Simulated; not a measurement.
# Self-trapping of an added hole in Li2S (Fm-3m)

Aim: find out whether an added hole stays on one S atom in Li2S (Fm-3m) by distorting the lattice there, how its energy compares with the band edge, and how the answer depends on the level of theory. The model is a cell of 81 host atoms.

Program: an electronic-structure code. Level of theory: plane-wave PAW DFT, PBE0 form with 0.35 exact exchange; relaxation of all atoms of a supercell at fixed charge in a uniform background; PAW set soft_1. Results are calculated unless marked as measured.

In doubt: the hybrid run may have settled on a false gap or state (step 2), so the values of those runs are not to be relied on; a hybrid run on one k-point (step 2), which bears on gaps, levels and energies.

## (1) Starting point

The cell holds 81 atoms: 54 Li and 27 S. Cell: a = 12.104 Å, b = 12.104 Å, c = 12.104 Å, α = 60.0°, β = 60.0°, γ = 60.0°. It derives from Li2S (space group Fm-3m). Nearest the centre at fractional (0.667, 0.333, 0.667): S72 at 0.00 Å, Li62 at 2.62 Å, Li34 at 2.62 Å, Li58 at 2.62 Å, Li71 at 2.62 Å, Li31 at 2.62 Å, Li44 at 2.62 Å, Li40 at 2.62 Å. The cell carries charge +1.

Screening for the image-charge correction: ε∞ = 3.96, ε0 = 7.46, from a response run on this crystal (DFPT, PBEsol) at that run's own cell.

The cell's shortest repeat is 12.1 Å.

The centre named in tables marks the trial (one S atom), and distances without another origin count from it. The distances above are those of the displaced start.

## (2) Relaxation with the hole, PBE0 (α = 0.35)

Semilocal functionals spread an added carrier through self-interaction, so the relaxation is made with exact exchange mixed in. The share of exact exchange was chosen, not fitted; 1/ε∞ of the host is 0.25. A carrier doesn't trap itself from the perfect lattice, where equivalent sites compete, so the atoms around the trial site start displaced and the spin starts there. The total moment is locked to that of one carrier.

qp1_M1_trap.hrelax/input.yaml

```yaml
crystal:
  lattice:
    - [0.0, 8.55858728, 8.55858728]
    - [8.55858728, 0.0, 8.55858728]
    - [8.55858728, 8.55858728, 0.0]
  atoms:
    - { symbol: Li, position: [0.25, 0.25, 0.25] }
    - { symbol: Li, position: [0.083333, 0.083333, 0.083333] }
    - { symbol: S, position: [0.0, 0.0, 0.0] }
    - { symbol: Li, position: [0.25, 0.25, 0.583333] }
    - { symbol: Li, position: [0.083333, 0.083333, 0.416667] }
    - { symbol: S, position: [0.0, 0.0, 0.333333] }
    - { symbol: Li, position: [0.25, 0.25, 0.916667] }
    - { symbol: Li, position: [0.083333, 0.083333, 0.75] }
    - { symbol: S, position: [0.0, 0.0, 0.666667] }
    - { symbol: Li, position: [0.25, 0.583333, 0.25] }
    - { symbol: Li, position: [0.083333, 0.416667, 0.083333] }
    - { symbol: S, position: [0.0, 0.333333, 0.0] }
    - { symbol: Li, position: [0.25, 0.583333, 0.583333] }
    - { symbol: Li, position: [0.083333, 0.416667, 0.416667] }
    - { symbol: S, position: [0.0, 0.333333, 0.333333] }
    - { symbol: Li, position: [0.25, 0.583333, 0.916667] }
    - { symbol: Li, position: [0.083333, 0.416667, 0.75] }
    - { symbol: S, position: [0.0, 0.333333, 0.666667] }
    - { symbol: Li, position: [0.25, 0.916667, 0.25] }
    - { symbol: Li, position: [0.083333, 0.75, 0.083333] }
    - { symbol: S, position: [0.0, 0.666667, 0.0] }
    - { symbol: Li, position: [0.25, 0.916667, 0.583333] }
    - { symbol: Li, position: [0.083333, 0.75, 0.416667] }
    - { symbol: S, position: [0.0, 0.666667, 0.333333] }
    - { symbol: Li, position: [0.25, 0.916667, 0.916667] }
    - { symbol: Li, position: [0.083333, 0.75, 0.75] }
    - { symbol: S, position: [0.0, 0.666667, 0.666667] }
    - { symbol: Li, position: [0.583333, 0.25, 0.25] }
    - { symbol: Li, position: [0.416667, 0.083333, 0.083333] }
    - { symbol: S, position: [0.333333, 0.0, 0.0] }
    - { symbol: Li, position: [0.578251, 0.244917, 0.578251] }
    - { symbol: Li, position: [0.416667, 0.083333, 0.416667] }
    - { symbol: S, position: [0.333333, 0.0, 0.333333] }
    - { symbol: Li, position: [0.578251, 0.244917, 0.931915] }
    - { symbol: Li, position: [0.416667, 0.083333, 0.75] }
    - { symbol: S, position: [0.333333, 0.0, 0.666667] }
    - { symbol: Li, position: [0.583333, 0.583333, 0.25] }
    - { symbol: Li, position: [0.416667, 0.416667, 0.083333] }
    - { symbol: S, position: [0.333333, 0.333333, 0.0] }
    - { symbol: Li, position: [0.578251, 0.598581, 0.578251] }
    - { symbol: Li, position: [0.416667, 0.416667, 0.416667] }
    - { symbol: S, position: [0.333333, 0.333333, 0.333333] }
    - { symbol: Li, position: [0.583333, 0.583333, 0.916667] }
    - { symbol: Li, position: [0.401419, 0.421749, 0.755083] }
    - { symbol: S, position: [0.333333, 0.333333, 0.666667] }
    - { symbol: Li, position: [0.583333, 0.916667, 0.25] }
    - { symbol: Li, position: [0.416667, 0.75, 0.083333] }
    - { symbol: S, position: [0.333333, 0.666667, 0.0] }
    - { symbol: Li, position: [0.583333, 0.916667, 0.583333] }
    - { symbol: Li, position: [0.416667, 0.75, 0.416667] }
    - { symbol: S, position: [0.333333, 0.666667, 0.333333] }
    - { symbol: Li, position: [0.583333, 0.916667, 0.916667] }
    - { symbol: Li, position: [0.416667, 0.75, 0.75] }
    - { symbol: S, position: [0.333333, 0.666667, 0.666667] }
    - { symbol: Li, position: [0.916667, 0.25, 0.25] }
    - { symbol: Li, position: [0.75, 0.083333, 0.083333] }
    - { symbol: S, position: [0.666667, 0.0, 0.0] }
    - { symbol: Li, position: [0.931915, 0.244917, 0.578251] }
    - { symbol: Li, position: [0.75, 0.083333, 0.416667] }
    - { symbol: S, position: [0.666667, 0.0, 0.333333] }
    - { symbol: Li, position: [0.916667, 0.25, 0.916667] }
    - { symbol: Li, position: [0.755083, 0.068085, 0.755083] }
    - { symbol: S, position: [0.666667, 0.0, 0.666667] }
    - { symbol: Li, position: [0.916667, 0.583333, 0.25] }
    - { symbol: Li, position: [0.75, 0.416667, 0.083333] }
    - { symbol: S, position: [0.666667, 0.333333, 0.0] }
    - { symbol: Li, position: [0.916667, 0.583333, 0.583333] }
    - { symbol: Li, position: [0.755083, 0.421749, 0.401419] }
    - { symbol: S, position: [0.666667, 0.333333, 0.333333] }
    - { symbol: Li, position: [0.916667, 0.583333, 0.916667] }
    - { symbol: Li, position: [0.755083, 0.421749, 0.755083] }
    - { symbol: S, position: [0.666667, 0.333333, 0.666667], spin: 1.0 }
    - { symbol: Li, position: [0.916667, 0.916667, 0.25] }
    - { symbol: Li, position: [0.75, 0.75, 0.083333] }
    - { symbol: S, position: [0.666667, 0.666667, 0.0] }
    - { symbol: Li, position: [0.916667, 0.916667, 0.583333] }
    - { symbol: Li, position: [0.75, 0.75, 0.416667] }
    - { symbol: S, position: [0.666667, 0.666667, 0.333333] }
    - { symbol: Li, position: [0.916667, 0.916667, 0.916667] }
    - { symbol: Li, position: [0.75, 0.75, 0.75] }
    - { symbol: S, position: [0.666667, 0.666667, 0.666667] }
  host:
    repeats: [3, 3, 3]
    atoms:
      - { symbol: Li, position: [0.75, 0.75, 0.75] }
      - { symbol: Li, position: [0.25, 0.25, 0.25] }
      - { symbol: S, position: [0.0, 0.0, 0.0] }
total_charge: 1
basis:
  ecutwfc: 420
  xc_grid: 2
hamiltonian:
  xc: { preset: pbe0, exx: 0.35 }
  pseudopotentials: { kind: paw, paw: { folder: soft_1 } }
kpoints:
  mp_grid: { grid: [1, 1, 1] }
magnetization:
  spin_polarized: true
  initial_magnetization: 1
  spin_locking: { lock_magnetization: hard }
scf:
  occupations: { method: fixed }
  max_iter: 80
output:
  forces: true
  charged_corrections:
    epsilon: 3.96
    static_epsilon: 7.46
    defect_position: [0.666667, 0.333333, 0.666667]
relax:
  f_tol: 0.03
  max_steps: 45
  random_displacement: { amplitude: 0.02, seed: 4854 }
checkpoint:
  write: "../qp1_M1_trap.hrelax.run"
  compress: false
  write_wavefunctions: true
  write_every: 100000
```

Started as:

```sh
dft run input.yaml --threads 8 --pin off --max-ram 17899MiB --backend cpu --events-out ev --progress --plain --runs-dir out
```

Numbers of over 12 decimals in the logs are rounded to 6 here.

What it wrote:

```text
[... repeated set-up lines and file paths are left out, and long positions are rounded to six places ...]
Engine: dft, aarch64-unknown-linux-gnu
Pseudopotentials: kind: paw
Pseudopotential: Li, paw, valence charge 3, recommended cutoff 420 eV (normal), soft_1/Li.paw
Pseudopotential: S, paw, valence charge 6, recommended cutoff 420 eV (normal), soft_1/S.paw
Functional definition: unnamed
  parameter a_1 = 0.35
  exchange = (1 - a_1)*pbe_x + a_1*exact_x
  correlation = pbe_c
davidson cushion auto → on  (no smearing: the cushion is to keep the highest requested band from converging to the state above it; pin scf.eigensolver.cushion to override)
Crystal: 81 atoms, lattice volume = 1253.823 Å³
Basis set: ecut = 420 eV, 24357 PW (Γ), exchange–correlation on 162×162×162 points (8 copies of the dense FFT grid, shifted against one another)
Bands: 243, of which v1, the nominal top of the filled ones, is band 162 counted from 1 (161 counted from 0)
Symmetry: 1 space group operations
k-points: 1
Non-local potential: Li, projectors of the file, l = 0: 3, l = 1: 2, l = 2: 1
Non-local potential: S, projectors of the file, l = 0: 2, l = 1: 2, l = 2: 1
PAW form: soft (Blöchl's): semilocal exchange-correlation on the pseudo side does not see the compensation charge
PAW frozen core: S, regenerated for the run's functional, and the local potential with it (the file was generated under x = pbe(κ = 0.804, μ = 0.219515), c = pbe(β = 0.066725))
PAW one-centre angular grid: Li, 110 points (default); XC on 96 Gauss nodes
PAW one-centre angular grid: S, 110 points (default); XC on 64 Gauss nodes
Initial density: superposition of atomic densities (chi_scale 0.1, normalization cell, long waves kept (reshape's long-wave potential 0.04 eV rms))
Starting moments: Σ|m| = 1 μB on 1 of 81 sites
Initial wavefunctions: pseudopotential atomic-orbital guess
Functional: x = pbe(κ = 0.804, μ = 0.219515), c = pbe(β = 0.066725), warm-up for x = 0.65 pbe(κ = 0.804, μ = 0.219515) + 0.35 exact, c = pbe(β = 0.066725)
iter 1 solved again at ethr=3.75e-3 eV; its pass at ethr=1.00e-1 eV (dr2=1.21e1 eV) is discarded
SCF iter   1: F=—  HF=-35520.369736 eV  |F-HF|=—  |Δ(HF+E_count)|=         —  Δρ=1.44e-2 (↑1.41e-2 ↓1.44e-2)  dr2=1.16e1  dr2_m=7.95e-2  M=1.000 μB ∫|m|=1.060 μB  β_m=0.30  ethr=3.75e-3  ⟨swp⟩=9.5  Hψ=3342  notcnv=0
preconditioner: auto → none  [insulator: Δε(μ)=0.021 eV  Ē_g=10.277 eV  n_scr=228 (ndim 8)  ℏωp=15.4 eV  f_vac=0.000]
SCF iter   2: F=—  HF=-35519.046755 eV  |F-HF|=—  |Δ(HF+E_count)|=    1.32e0  Δρ=1.13e-2 (↑9.56e-3 ↓1.13e-2)  dr2=5.78e0  dr2_m=1.47e-1  M=1.000 μB ∫|m|=1.122 μB  β_m=0.38  ethr=3.60e-3  ⟨swp⟩=5.0  Hψ=1166  notcnv=0
SCF iter   3: F=—  HF=-35519.058075 eV  |F-HF|=—  |Δ(HF+E_count)|=   1.13e-2  Δρ=7.38e-3 (↑6.46e-3 ↓7.38e-3)  dr2=3.97e0  dr2_m=3.83e-2  M=1.000 μB ∫|m|=1.083 μB  β_m=0.41  ethr=1.79e-3  ⟨swp⟩=5.0  Hψ=1205  notcnv=0
iter 4 solved again at ethr=8.88e-5 eV; its pass at ethr=1.23e-3 eV (dr2=2.87e-1 eV) is discarded
SCF iter   4: F=—  HF=-35519.013435 eV  |F-HF|=—  |Δ(HF+E_count)|=   4.46e-2  Δρ=3.43e-3 (↑1.01e-3 ↓3.43e-3)  dr2=2.96e-1  dr2_m=3.34e-2  M=1.000 μB ∫|m|=1.076 μB  β_m=0.42  ethr=8.88e-5  ⟨swp⟩=9.5  Hψ=2496  notcnv=0  defer=12
SCF iter   5: F=—  HF=-35519.017198 eV  |F-HF|=—  |Δ(HF+E_count)|=   3.76e-3  Δρ=1.41e-3 (↑5.76e-4 ↓1.41e-3)  dr2=6.20e-2  dr2_m=6.11e-3  M=1.000 μB ∫|m|=1.082 μB  β_m=0.38  ethr=8.88e-5  ⟨swp⟩=9.0  Hψ=1197  notcnv=0  defer=5
SCF iter   6: F=—  HF=-35519.015153 eV  |F-HF|=—  |Δ(HF+E_count)|=   2.05e-3  Δρ=1.21e-3 (↑3.93e-4 ↓1.21e-3)  dr2=2.10e-2  dr2_m=4.51e-3  M=1.000 μB ∫|m|=1.087 μB  β_m=0.44  ethr=1.92e-5  ⟨swp⟩=7.5  Hψ=1257  notcnv=0  defer=6
SCF iter   7: F=—  HF=-35519.016687 eV  |F-HF|=—  |Δ(HF+E_count)|=   1.53e-3  Δρ=1.38e-3 (↑2.68e-4 ↓1.38e-3)  dr2=3.19e-2  dr2_m=5.29e-3  M=1.000 μB ∫|m|=1.083 μB  β_m=0.37  ethr=6.49e-6  ⟨swp⟩=6.0  Hψ=1216  notcnv=0  defer=6
SCF iter   8: F=—  HF=-35519.016418 eV  |F-HF|=—  |Δ(HF+E_count)|=   2.69e-4  Δρ=9.28e-4 (↑1.85e-4 ↓9.28e-4)  dr2=1.08e-2  dr2_m=2.79e-3  M=1.000 μB ∫|m|=1.095 μB  β_m=0.35  ethr=6.49e-6  ⟨swp⟩=5.0  Hψ=1134  notcnv=0  defer=5
SCF iter   9: F=—  HF=-35519.016951 eV  |F-HF|=—  |Δ(HF+E_count)|=   5.33e-4  Δρ=1.06e-3 (↑1.05e-4 ↓1.06e-3)  dr2=1.44e-2  dr2_m=3.45e-3  M=1.000 μB ∫|m|=1.098 μB  β_m=0.54  ethr=3.36e-6  ⟨swp⟩=4.0  Hψ=1092  notcnv=0  defer=2
SCF iter  10: F=—  HF=-35519.017449 eV  |F-HF|=—  |Δ(HF+E_count)|=   4.98e-4  Δρ=5.80e-4 (↑7.42e-5 ↓5.80e-4)  dr2=5.33e-3  dr2_m=1.02e-3  M=1.000 μB ∫|m|=1.106 μB  β_m=0.42  ethr=3.36e-6  ⟨swp⟩=3.5  Hψ=1093  notcnv=0  defer=2
SCF iter  11: F=—  HF=-35519.017192 eV  |F-HF|=—  |Δ(HF+E_count)|=   2.57e-4  Δρ=4.21e-4 (↑4.88e-5 ↓4.21e-4)  dr2=1.83e-3  dr2_m=5.94e-4  M=1.000 μB ∫|m|=1.108 μB  β_m=0.55  ethr=1.65e-6  ⟨swp⟩=4.0  Hψ=1094  notcnv=0  defer=1
SCF iter  12: F=—  HF=-35519.017329 eV  |F-HF|=—  |Δ(HF+E_count)|=   1.37e-4  Δρ=4.96e-4 (↑3.98e-5 ↓4.96e-4)  dr2=2.97e-3  dr2_m=7.90e-4  M=1.000 μB ∫|m|=1.110 μB  β_m=0.73  ethr=5.68e-7  ⟨swp⟩=4.5  Hψ=1136  notcnv=0  defer=2
SCF iter  13: F=—  HF=-35519.017555 eV  |F-HF|=—  |Δ(HF+E_count)|=   2.27e-4  Δρ=5.79e-4 (↑2.35e-5 ↓5.79e-4)  dr2=4.40e-3  dr2_m=1.01e-3  M=1.000 μB ∫|m|=1.110 μB  β_m=0.30  ethr=5.68e-7  ⟨swp⟩=3.0  Hψ=1101  notcnv=0
[...]
relax step   1: F+E_penalty+E_count = -35561.32666040 eV  Δ(F+E_penalty+E_count) = +0.000e0 eV  max|allowed force component| = 2.140e-1 eV/Å  Δτ_max = 0.0000 Å  (78 SCF iters, accepted)
[...]
relax step   2: F+E_penalty+E_count = -35561.48702846 eV  Δ(F+E_penalty+E_count) = -1.604e-1 eV  max|allowed force component| = 1.039e-1 eV/Å  Δτ_max = 0.1051 Å  (18 SCF iters, dr2 threshold 2.86e-6 eV, accepted)
relax step   3: F+E_penalty+E_count = -35561.51925103 eV  Δ(F+E_penalty+E_count) = -3.222e-2 eV  max|allowed force component| = 5.572e-2 eV/Å  Δτ_max = 0.0280 Å  (21 SCF iters, accepted)
relax step   4: F+E_penalty+E_count = -35561.56638337 eV  Δ(F+E_penalty+E_count) = -4.713e-2 eV  max|allowed force component| = 6.017e-2 eV/Å  Δτ_max = 0.1345 Å  (49 SCF iters, accepted)
relax step   5: F+E_penalty+E_count = -35561.56290307 eV  Δ(F+E_penalty+E_count) = +3.480e-3 eV  max|allowed force component| = 1.051e-1 eV/Å  Δτ_max = 0.0410 Å  (12 SCF iters, dr2 threshold 1.04e-6 eV, rejected (line search))
relax step   6: F+E_penalty+E_count = -35561.57870971 eV  Δ(F+E_penalty+E_count) = -1.233e-2 eV  max|allowed force component| = 1.727e-2 eV/Å  Δτ_max = 0.0205 Å  (12 SCF iters, accepted)
[...]
relax step   7: F+E_penalty+E_count = -35561.57978507 eV  Δ(F+E_penalty+E_count) = -1.075e-3 eV  max|allowed force component| = 5.094e-3 eV/Å  Δτ_max = 0.0080 Å  (12 SCF iters, accepted)
hybrid SCF converged: 2 outer / 12 inner (+0 warm-up), last move |dexx| = 1.59e-5 eV, tail = 2.76e-7 eV
Magnetization: 1.0000 μB (162.0000 up, 161.0000 down)
Absolute magnetization: 1.2607 μB (∫|ρ↑−ρ↓|, with the PAW one-centre terms)
Spin contamination: 0.0018 ħ² per cell (⟨S²⟩ above its minimum at these occupations)
Per-site moments (μB) at R_I (Å): [(-0.000260911, 1.016651), (-0.000259115, 1.017182), (0.029156, 1.017051), [... 78 left out ...]
Free energy (F): -35561.579785 eV
Harris-Foulkes:  -35561.579785 eV  (|F-HF|=5.25e-9)
Internal energy: -35561.579785 eV  (E = F + TS)
E sigma→0 (E₀):  -35561.579785 eV
Fermi energy:    0.747920 (↑ 0.731040, ↓ 0.747920) eV
--- Per-component energies (eV) ---
  E_band       = -5884.115364
  E_kinetic    = 3782.569782
  E_local      = -10537.292032  (includes V_loc(G=0)·N_el)
  E_nonlocal   = -145.905228
  E_hartree    = 3100.513715
  E_xc         = -1987.336850
  E_vxc        = -1990.242416  (∫ρ·V_xc dr)
  E_exx        = -1484.912181  (= α·E_x^exact, valence–valence)
  E_paw        = -17215.376346  (= ΣΔE_a)
  E_vpaw       = -224.463036  (= ΣTr[D̂ρ^β])
  E_aug_tail   = 0.014276  (compensation charges beyond the density's cutoff)
  E_ewald      = -11070.568912
  E_core_change = -3.286010  (= ΣΔE_core)
  E_smearing   = -0.000000  (= −TS)
  E_closure    = 0.000000  (closes the sum)
  E_deformation_potential = 12.032982  (in the stress; not in F)
  Σ components = -35561.579785   (vs F -35561.579785, Δ=7.28e-12)
--- Forces (eV/Å), atoms counted from 1 ---
  atom   1  Li    -0.00070012    -0.00068751    -0.00006263
  atom   2  Li    -0.00390488    -0.00009577    -0.00021044
  [... 6 atoms left out ...]
  atom   9  S      0.00084462    -0.00279208     0.00024140
  [... 21 atoms left out ...]
  atom  31  Li    -0.00133797    -0.00054005    -0.00167759
  [... 2 atoms left out ...]
  atom  34  Li     0.00293267     0.00269461    -0.00431399
  [... 5 atoms left out ...]
  atom  40  Li     0.00178416    -0.00280644     0.00479649
  [... 3 atoms left out ...]
  atom  44  Li     0.00120398    -0.00023473    -0.00232678
  [... 13 atoms left out ...]
  atom  58  Li    -0.00163278     0.00041564     0.00246760
  [... 3 atoms left out ...]
  atom  62  Li    -0.00259177     0.00245519    -0.00509438
  [... 5 atoms left out ...]
  atom  68  Li    -0.00239962    -0.00242216     0.00443613
  [... 2 atoms left out ...]
  atom  71  Li     0.00186853     0.00089569     0.00193541
  atom  72  S     -0.00119754     0.00062918    -0.00006906
  [... 9 atoms left out ...]
  max |Σ_I F_I| component: 2.47e-5 eV/Å
--- Charged-cell corrections in eV (Makov–Payne, q = +1.000 e, ε = 7.460) ---
  F (periodic)     = -35561.579785  (uncorrected; the corrections below are reported, never added to it)
  E_corr1          = +0.258510  (monopole, q²α_M/2εL)
  F Makov-Payne    = -35561.321275  (F + E_corr1; no measured alignment; for a localised charge, not one spread in a band: unchecked)
  no potential alignment in this run, which stands beside a crystal: run the host's input off dft write-host-input, and read the two finished runs by dft place-levels (neither reads a slab, a wire or a sheet, whose cell leaves a vacuum)
--- Band table (eV) ---
  k-point 0 ↑: bands = ["-47.6429", "-47.6318", "-47.6315", "-47.6314", [... 212 left out ...] "11.4504", "11.4514", "11.4775", "11.4779"]
  k-point 0 ↓: bands = ["-47.6442", "-47.6331", "-47.6328", "-47.6327", [... 212 left out ...] "11.4813", "11.4816", "11.4981", "11.4989"]
  guard bands above this table: 23 of the run's 243 bands. The solve was not asked for them (output.publish_guard_bands: true or output.eigenvalues: true publishes all)
--- Relaxed structure (7 steps of the walk, 6 accepted, 0 SCFs on fresh bases) ---
  F+E_penalty+E_count = -35561.57978507 eV   max|allowed force component| = 5.094e-3 eV/Å
  atoms:
    - { symbol: Li, position: [0.249362, 0.250586, 0.250724] }
    - { symbol: Li, position: [0.083715, 0.082830, 0.083106] }
    [... 6 atoms left out ...]
    - { symbol: S, position: [-4.853477090109406e-5, -3.0706046750856774e-5, 0.666873] }
    [... 21 atoms left out ...]
    - { symbol: Li, position: [0.582673, 0.250595, 0.584033] }
    [... 2 atoms left out ...]
    - { symbol: Li, position: [0.582775, 0.250658, 0.917204] }
    [... 5 atoms left out ...]
    - { symbol: Li, position: [0.582675, 0.583760, 0.584167] }
    [... 3 atoms left out ...]
    - { symbol: Li, position: [0.417090, 0.416152, 0.749663] }
    [... 13 atoms left out ...]
    - { symbol: Li, position: [0.916038, 0.250531, 0.584088] }
    [... 3 atoms left out ...]
    - { symbol: Li, position: [0.750470, 0.082936, 0.749579] }
    [... 5 atoms left out ...]
    - { symbol: Li, position: [0.750367, 0.416008, 0.416539] }
    [... 2 atoms left out ...]
    - { symbol: Li, position: [0.750459, 0.416069, 0.749701] }
    - { symbol: S, position: [0.666546, 0.333359, 0.666876] }
    [... 9 atoms left out ...]
```

It took 20 min on 8 threads of Arm Neoverse V2, shared host; peak memory 3.7 GiB.

The steps of the relaxation:

| step | energy less that of the first step (eV) | largest force component (eV/Å) |
| --- | --- | --- |
| 1 | 0.0000 | 0.2140 |
| 2 | -0.1604 | 0.1039 |
| 3 | -0.1926 | 0.0557 |
| 4 | -0.2397 | 0.0602 |
| 5 | -0.2362 | 0.1051 |
| 6 | -0.2521 | 0.0173 |
| 7 | -0.2531 | 0.0051 |

Relaxation step 5 was tried and not accepted.

The atoms that moved most (Å, from the sites as typed, ahead of the random displacement, the mean shift of all atoms taken out):

| atom | dx | dy | dz | length |
| --- | --- | --- | --- | --- |
| Li71 | -0.096 | -0.087 | -0.087 | 0.156 |
| Li58 | 0.096 | -0.087 | -0.087 | 0.156 |
| Li31 | 0.096 | 0.086 | 0.087 | 0.156 |
| Li44 | -0.096 | 0.087 | 0.087 | 0.156 |
| Li68 | 0.078 | 0.088 | -0.089 | 0.148 |
| Li34 | -0.079 | -0.088 | 0.089 | 0.148 |
| Li62 | 0.078 | -0.088 | 0.088 | 0.147 |
| Li40 | -0.078 | 0.088 | -0.088 | 0.147 |

The moves above count from the input, in which the atoms at the trial site were already displaced.

The atoms nearest to the centre after the run:

| atom | distance (Å) |
| --- | --- |
| S72 | 0.002 |
| Li31 | 2.464 |
| Li58 | 2.464 |
| Li71 | 2.466 |
| Li44 | 2.466 |
| Li68 | 2.472 |
| Li62 | 2.475 |
| Li40 | 2.475 |
| Li34 | 2.476 |

The sizes of the moments in the atoms' spheres add to about 0.8 μB, shared by about 28 atoms in effect: the carrier has spread out.

## (3) The states that it is compared with

Its energy has a meaning only beside the cell without the carrier and the carrier left in the undistorted cell, under the same functional.

Times on 8 threads of Arm Neoverse V2, shared host:

| charge | start | kind | largest moment on one atom (μB) | time |
| --- | --- | --- | --- | --- |
| 0 | ideal sites | relaxation | - | 45 s |
| +1 | ideal sites | single point, state in doubt | 0.03 | 2.7 min |

(Continued in part 2 of 2.)

[Logs are printed without paths, hosts, clocks, repeated set-up lines and the standing remarks that a program may print on its own settings, such as how far it seeks lower states.]

[Hosts, paths, dates, database ids (printed as entryN), source tags and the programs' standing remarks are cut or masked in the printed files.]

[For some hosts the program warned that the k-mesh of the response run may be too coarse for force constants and the static dielectric constant; such warnings are not shown here.]
